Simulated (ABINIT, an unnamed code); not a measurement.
## Cs2SnBr6 (Fm-3m): bands and cutoff in G0W0 with ABINIT

What does each rung of G0W0 on Cs2SnBr6 (Fm-3m) cost, and what does it buy?

Calculated with ABINIT 10.8.3; LDA and many-body steps on it, plane waves.

**1. The structure**

It takes space group Fm-3m (No. 225, cubic). Conventional cell: a = 10.986 Å, b = 10.986 Å, c = 10.986 Å, α = 90.00°, β = 90.00°, γ = 90.00°. Cs has 12 Br at 3.89 Å nearest. Nearest to Sn lie 6 Br at 2.63 Å. Nearest to Br lie 1 Sn at 2.63 Å and 4 Cs at 3.89 Å. Farther neighbours and most contacts between anions are not listed.

The cell and positions are those that the Materials Project relaxed with its own functionals (PBE, PBE+U or r2SCAN), kept fixed. Spin-orbit coupling is left out unless a step names it.

**2. Empty states on the mesh, 2×2×2 mesh, 352 bands**

This step: ABINIT 10.8.3; DFT, LDA, plane waves, norm-conserving pseudopotentials.

The sums over transitions need many empty states on a uniform mesh; this step solves for them.

run.abi reads:

```
acell 3*1.0 Angstrom
rprim 
  -0.000000000000 5.493141607300 5.493141607300
  5.493141607300 0.000000000000 5.493141607300
  5.493141607300 5.493141607300 0.000000000000
ntypat 3
znucl 55 50 35
natom 9
typat 1 1 2 3 3 3 3 3 3
xred 
  0.750000000000 0.750000000000 0.750000000000
  0.250000000000 0.250000000000 0.250000000000
  0.000000000000 0.000000000000 0.000000000000
  0.239351610000 0.239351610000 0.760648390000
  0.760648390000 0.760648390000 0.239351610000
  0.760648390000 0.239351610000 0.239351610000
  0.239351610000 0.760648390000 0.239351610000
  0.239351610000 0.760648390000 0.760648390000
  0.760648390000 0.239351610000 0.760648390000
pp_dirpath "pseudos"
pseudos "Cs.upf, Sn.upf, Br.upf"
ecut 38
ngkpt 2 2 2
nshiftk 1
shiftk 0 0 0
kptopt 1
chksymbreak 0
iscf -2
irdden 1
istwfk *1
nband 352
nbdbuf 32
tolwfr 1e-09
nstep 60
prtvol 0
indata_prefix "in"
outdata_prefix "out"
tmpdata_prefix "tmp"
```

Command:

```sh
$ OMP_NUM_THREADS=2 mpirun -n 3 abinit run.abi > log
```

Numbers of over 12 decimals in the logs are rounded to 6 here.

What it wrote:

```text
.Version 10.8.3 of ABINIT. v10.8.2 released Aug 2026.

 Symmetries : space group Fm -3 m (#225); Bravais cF (face-center cubic)
[... echo of the input left out ...]
== DATASET  1 ==================================================================
-   mpi_nproc: 3, omp_nthreads: 2 (-1 if OMP is not activated)

--- !DatasetInfo
iteration_state: {dtset: 1, }
dimensions: {natom: 9, nkpt: 3, mband: 352, nsppol: 1, nspinor: 1, nspden: 1, mpw: 25101, }
cutoff_energies: {ecut:  38.0, pawecutdg:  -1.0, }
[...]
1.72941    1.72944    1.72944    1.72950    1.72960    1.73461    1.73532    1.73537
   1.73540    1.75490    1.75560    1.75590    1.76832    1.76976    1.77052    1.77579
 prteigrs : prtvol=0 or 1, do not print more k-points.

== END DATASET(S) ==============================================================
================================================================================

 -outvars: echo values of variables after computation  --------
            nband         352
             nkpt           3
          spgroup         225
 [... the other variables as echoed above ...]

 Calculation completed.
```

Wall time 6.7 min (3 MPI ranks of Arm Neoverse V2, shared host); peak memory 0.97 GiB; 32 min of CPU time.

Numbers from this step:

- gap: 1.216 eV
- k of the valence top: 0, 0, 0
- k of the conduction bottom: 0, 0, 0
- least direct gap: 1.216 eV
- k points computed: 3
- lowest point of the top converged band, above the valence top: 43.19 eV

On this mesh the gap is 1.216 eV.

The density comes from a self-consistent run that is not shown.

**3. Screening, 2×2×2 mesh, 102 bands, screening to 76.2 eV**

The RPA dielectric matrix is built and inverted for each q.

This step: RPA screening on LDA, plane waves, norm-conserving pseudopotentials.

run.abi: that of step 2 with these lines changed.

```diff
@@ -27,10 +27,11 @@
 chksymbreak 0
-iscf -2
-irdden 1
 istwfk *1
-nband 352
-nbdbuf 32
-tolwfr 1e-09
-nstep 60
-prtvol 0
+occopt 1
+irdwfk 1
+optdriver 3
+nband 102
+ecuteps 2.8
+inclvkb 2
+awtr 1
+symchi 1
 indata_prefix "in"
```

Command:

```sh
$ OMP_NUM_THREADS=1 mpirun -n 8 abinit run.abi > log
```

What it wrote:

```text
.Version 10.8.3 of ABINIT. v10.8.2 released Aug 2026.

 Symmetries : space group Fm -3 m (#225); Bravais cF (face-center cubic)
[... echo of the input left out ...]
== DATASET  1 ==================================================================
-   mpi_nproc: 8, omp_nthreads: 1 (-1 if OMP is not activated)

--- !DatasetInfo
iteration_state: {dtset: 1, }
dimensions: {natom: 9, nkpt: 3, mband: 102, nsppol: 1, nspinor: 1, nspden: 1, mpw: 25101, }
cutoff_energies: {ecut:  38.0, pawecutdg:  -1.0, }
electrons: {nelect:   1.42000000E+02, charge:   0.00000000E+00, occopt:   1.00000000E+00, tsmear:   1.00000000E-02, }

 SCREENING: Calculation of the susceptibility and dielectric matrices

 Based on a program developped by R.W. Godby, V. Olevano, G. Onida, and L. Reining.
 Incorporated in ABINIT by V. Olevano, G.-M. Rignanese, and M. Torrent.
.Using double precision arithmetic ; gwpc =  8

[... cell and pseudopotentials left out ...]
--------------------------------------------------------------------------------

 ==== K-mesh for the wavefunctions ====
 Number of points in the irreducible wedge :     3
[... list of points left out ...]
 Together with 48 symmetry operations and time-reversal symmetry
 yields     8 points in the full Brillouin Zone.

 ==== Q-mesh for the screening function ====
 Number of points in the irreducible wedge :     3
[... list of points left out ...]
 Together with 48 symmetry operations and time-reversal symmetry
 yields     8 points in the full Brillouin Zone.

 setmesh: FFT mesh size selected  =    54x   54x   54
          total number of points  =       157464

 vcoul_init : cutoff-mode = AUXILIARY_FUNCTION
 q-points for optical limit:   1
     1)      0.000010    0.000020    0.000030

- screening: taking advantage of time-reversal symmetry
- Maximum band index for partially occupied states nbvw = 71
- Remaining bands to be divided among processors   nbcw = 31
- Number of bands treated by each node ~3

 Number of electrons calculated from density =  142.0000; Expected =  142.0000
 average of density, n =  0.063475
 r_s =    1.5551
 omega_plasma =   24.3027 [eV]

 calculating chi0 at frequencies [eV] :
  1    0.000000E+00    0.000000E+00
  2    0.000000E+00    2.430274E+01

--------------------------------------------------------------------------------
  q-point number  1        q = ( 0.000000, 0.000000, 0.000000) [r.l.u.]
--------------------------------------------------------------------------------
[... chi0 elements left out ...]
 For q-point:  0.000010 0.000020 0.000030
  dielectric constant =   3.8059
  dielectric constant without local fields =   4.6020

  Average fulfillment of the sum rule on Im[epsilon] for q-point    1 :     14.70  [%]
[... wings left out ...]
  q-point number  2        q = ( 0.500000, 0.000000, 0.000000) [r.l.u.]
--------------------------------------------------------------------------------
[... chi0 elements left out ...]
  Average fulfillment of the sum rule on Im[epsilon] for q-point    2 :     19.97  [%]

 [... 1 further q-points ...]
```

It took 40 s on 8 MPI ranks; peak memory 9.9 GiB; 5.3 min of CPU time.

This step gave:

```yaml
eps_infinity_with_local_fields_on_this_mesh_along_the_program_s_q_direction: 3.806
the_same_without_local_fields: 4.602
plasma_frequency: 24.30 eV
plane_waves_in_the_screening_matrix: 531
```

Local fields lower ε∞ by 17 %. On a Γ-centred mesh this coarse the value itself is usually too large, while a short band sum pulls it down.

**4. 102 bands, 76.2 eV**

The self-energy is evaluated for the states that the input lists, and the levels follow from it, in one-shot runs by the linearised quasiparticle equation.

This step: G0W0 on LDA, plane waves, norm-conserving pseudopotentials.

run.abi: that of step 3 with these lines changed.

```diff
@@ -30,8 +30,15 @@
 irdwfk 1
-optdriver 3
+optdriver 4
 nband 102
+gwcalctyp 0
+ecutsigx 38
+symsigma 1
+nkptgw 1
+kptgw 
+  0.0000000000 0.0000000000 0.0000000000
+bdgw 
+  69 73
 ecuteps 2.8
-inclvkb 2
-awtr 1
-symchi 1
+irdscr 1
+ppmodel 1
 indata_prefix "in"
```

What it wrote:

```text
.Version 10.8.3 of ABINIT. v10.8.2 released Aug 2026.

 Symmetries : space group Fm -3 m (#225); Bravais cF (face-center cubic)
[... echo of the input left out ...]
== DATASET  1 ==================================================================
-   mpi_nproc: 8, omp_nthreads: 1 (-1 if OMP is not activated)

--- !DatasetInfo
iteration_state: {dtset: 1, }
dimensions: {natom: 9, nkpt: 3, mband: 102, nsppol: 1, nspinor: 1, nspden: 1, mpw: 25101, }
cutoff_energies: {ecut:  38.0, pawecutdg:  -1.0, }
electrons: {nelect:   1.42000000E+02, charge:   0.00000000E+00, occopt:   1.00000000E+00, tsmear:   1.00000000E-02, }

 SIGMA: Calculation of the GW corrections

 Based on a program developped by R.W. Godby, V. Olevano, G. Onida, and L. Reining.
 Incorporated in ABINIT by V. Olevano, G.-M. Rignanese, and M. Torrent.
.Using double precision arithmetic ; gwpc =  8

[... cell and pseudopotentials left out ...]
--------------------------------------------------------------------------------

 ==== K-mesh for the wavefunctions ====
 Number of points in the irreducible wedge :     3
[... list of points left out ...]
 Together with 48 symmetry operations and time-reversal symmetry
 yields     8 points in the full Brillouin Zone.

 ==== Q-mesh for screening function ====
 Number of points in the irreducible wedge :     3
[... list of points left out ...]
 Together with 48 symmetry operations and time-reversal symmetry
 yields     8 points in the full Brillouin Zone.

 vcoul_init : cutoff-mode = AUXILIARY_FUNCTION
 q-points for optical limit:   1
     1)      0.000010    0.000020    0.000030
 setmesh: FFT mesh size selected  =    81x   81x   81
          total number of points  =       531441

 Number of electrons calculated from density =  142.0000; Expected =  142.0000
 average of density, n =  0.063475
 r_s =    1.5551
 omega_plasma =   24.3027 [eV]

 === KS Band Gaps ===
  >>>> For spin  1
   Minimum direct gap =   1.2163 [eV], located at k-point      :   0.0000  0.0000  0.0000
   Fundamental gap    =   1.2163 [eV], Top of valence bands at :   0.0000  0.0000  0.0000
                                       Bottom of conduction at :   0.0000  0.0000  0.0000
 SIGMA fundamental parameters:
 PLASMON POLE MODEL  1
 number of plane-waves for SigmaX                25101
 number of plane-waves for SigmaC and W            531
 number of plane-waves for wavefunctions         25101
 number of bands                                   102
 number of independent spin polarizations            1
 number of spinorial components                      1
 number of k-points in IBZ                           3
 number of q-points in IBZ                           3
 number of symmetry operations                      48
 number of k-points in BZ                            8
 number of q-points in BZ                            8
 number of frequencies for dSigma/dE                 9
 frequency step for dSigma/dE [eV]                0.25
 number of omega for Sigma on real axis              0
 max omega for Sigma on real axis  [eV]           0.00
 zcut for avoiding poles [eV]                     0.10

 EPSILON^-1 parameters (SCR file):
 dimension of the eps^-1 matrix on file            531
 dimension of the eps^-1 matrix used               531
 number of plane-waves for wavefunctions         25101
 number of bands                                   102
 number of q-points in IBZ                           3
 number of frequencies                               2
 number of real frequencies                          1
 number of imag frequencies                          1

 matrix elements of self-energy operator (all in [eV])

 Perturbative Calculation

--- !SelfEnergy_ee
iteration_state: {dtset: 1, }
kpoint     : [   0.000,    0.000,    0.000, ]
spin       : 1
KS_gap     :    1.216
QP_gap     :    4.082
Delta_QP_KS:    2.866
data: !SigmaeeData |
     Band     E0 <VxcDFT>   SigX SigC(E0)      Z dSigC/dE  Sig(E)    E-E0       E
       69   0.544 -15.192 -19.819   3.239   0.809  -0.236 -16.316  -1.124  -0.580
       70   0.544 -15.192 -19.819   3.239   0.809  -0.236 -16.316  -1.124  -0.580
       71   0.544 -15.192 -19.819   3.239   0.809  -0.236 -16.316  -1.124  -0.580
       72   1.760 -13.615 -10.647  -0.874   0.832  -0.202 -11.872   1.742   3.502
       73   5.231  -8.087  -3.844  -2.052   0.868  -0.152  -6.185   1.902   7.133

== END DATASET(S) ==============================================================
================================================================================

 -outvars: echo values of variables after computation  --------
           etotal      0.0000000000E+00
            nband         102
             nkpt           3
          spgroup         225
 [... the other variables as echoed above ...]

 Calculation completed.
```

The job ended after 9.4 s (8 MPI ranks; peak memory 5.5 GiB; 74 s of CPU time).

This step gave:

```
G0W0 gap on the points computed              : 4.082 eV
starting gap on the mesh                     : 1.216 eV
k of the valence top                         : 0, 0, 0
k of the conduction bottom                   : 0, 0, 0
Z at the valence top                         : 0.809
Z at the conduction bottom                   : 0.832
least direct G0W0 gap on the computed points : 4.082 eV
```

The gap on the mesh goes from 1.22 eV to 4.08 eV, a correction of +2.87 eV.

**5. Screening, 2×2×2 mesh, 172 bands, screening to 141.5 eV**

This step: RPA screening on LDA, plane waves, norm-conserving pseudopotentials.

run.abi: that of step 4 with these lines changed.

```diff
@@ -30,15 +30,8 @@
 irdwfk 1
-optdriver 4
-nband 102
-gwcalctyp 0
-ecutsigx 38
-symsigma 1
-nkptgw 1
-kptgw 
-  0.0000000000 0.0000000000 0.0000000000
-bdgw 
-  69 73
-ecuteps 2.8
-irdscr 1
-ppmodel 1
+optdriver 3
+nband 172
+ecuteps 5.2
+inclvkb 2
+awtr 1
+symchi 1
 indata_prefix "in"
```

What it wrote:

```text
.Version 10.8.3 of ABINIT. v10.8.2 released Aug 2026.

 Symmetries : space group Fm -3 m (#225); Bravais cF (face-center cubic)
[... echo of the input left out ...]
== DATASET  1 ==================================================================
-   mpi_nproc: 8, omp_nthreads: 1 (-1 if OMP is not activated)

--- !DatasetInfo
iteration_state: {dtset: 1, }
dimensions: {natom: 9, nkpt: 3, mband: 172, nsppol: 1, nspinor: 1, nspden: 1, mpw: 25101, }
cutoff_energies: {ecut:  38.0, pawecutdg:  -1.0, }
electrons: {nelect:   1.42000000E+02, charge:   0.00000000E+00, occopt:   1.00000000E+00, tsmear:   1.00000000E-02, }

 SCREENING: Calculation of the susceptibility and dielectric matrices

 Based on a program developped by R.W. Godby, V. Olevano, G. Onida, and L. Reining.
 Incorporated in ABINIT by V. Olevano, G.-M. Rignanese, and M. Torrent.
.Using double precision arithmetic ; gwpc =  8

[... cell and pseudopotentials left out ...]
--------------------------------------------------------------------------------

 ==== K-mesh for the wavefunctions ====
 Number of points in the irreducible wedge :     3
[... list of points left out ...]
 Together with 48 symmetry operations and time-reversal symmetry
 yields     8 points in the full Brillouin Zone.

 ==== Q-mesh for the screening function ====
 Number of points in the irreducible wedge :     3
[... list of points left out ...]
 Together with 48 symmetry operations and time-reversal symmetry
 yields     8 points in the full Brillouin Zone.

 setmesh: FFT mesh size selected  =    60x   60x   60
          total number of points  =       216000

 vcoul_init : cutoff-mode = AUXILIARY_FUNCTION
 q-points for optical limit:   1
     1)      0.000010    0.000020    0.000030

- screening: taking advantage of time-reversal symmetry
- Maximum band index for partially occupied states nbvw = 71
- Remaining bands to be divided among processors   nbcw = 101
- Number of bands treated by each node ~12

 Number of electrons calculated from density =  142.0000; Expected =  142.0000
 average of density, n =  0.063475
 r_s =    1.5551
 omega_plasma =   24.3027 [eV]

 calculating chi0 at frequencies [eV] :
  1    0.000000E+00    0.000000E+00
  2    0.000000E+00    2.430274E+01

--------------------------------------------------------------------------------
  q-point number  1        q = ( 0.000000, 0.000000, 0.000000) [r.l.u.]
--------------------------------------------------------------------------------
[... chi0 elements left out ...]
 For q-point:  0.000010 0.000020 0.000030
  dielectric constant =   3.8927
  dielectric constant without local fields =   4.8373

  Average fulfillment of the sum rule on Im[epsilon] for q-point    1 :     30.75  [%]
[... wings left out ...]
  q-point number  2        q = ( 0.500000, 0.000000, 0.000000) [r.l.u.]
--------------------------------------------------------------------------------
[... chi0 elements left out ...]
  Average fulfillment of the sum rule on Im[epsilon] for q-point    2 :     34.98  [%]

 [... 1 further q-points ...]
```

Elapsed: 2.4 min, on 8 MPI ranks; peak memory 13 GiB.

Numbers from this step:

| Item | Value |
| --- | --- |
| ε∞ with local fields, on this mesh, along the program's q direction | 3.893 |
| the same without local fields | 4.837 |
| plasma frequency | 24.30 eV |
| plane waves in the screening matrix | 1243 |

[end of part 1 of 2]

[Paths, hosts, dates, memory and timing lines, banners, echoed tables and standing remarks are left out of the program output.]

[Logs are printed without paths, hosts, clocks, repeated set-up lines and the standing remarks that a program may print on its own settings, such as how far it seeks lower states.]

[Runs of the session that timed out or met a known fault of the program may be left out.]

[Hosts, paths, dates, database ids (printed as entryN), source tags and the programs' standing remarks are cut or masked in the printed files.]

[G0W0 gaps are taken among the corrected bands and points alone; a level outside them can change the order at an edge.]

[Where the unnamed code stands beside ABINIT at settings called matched, ABINIT's density can come from a denser mesh and the files from another edition; pairs whose starting gaps differed by over 0.03 eV were left out, so agreement reads better than it is.]
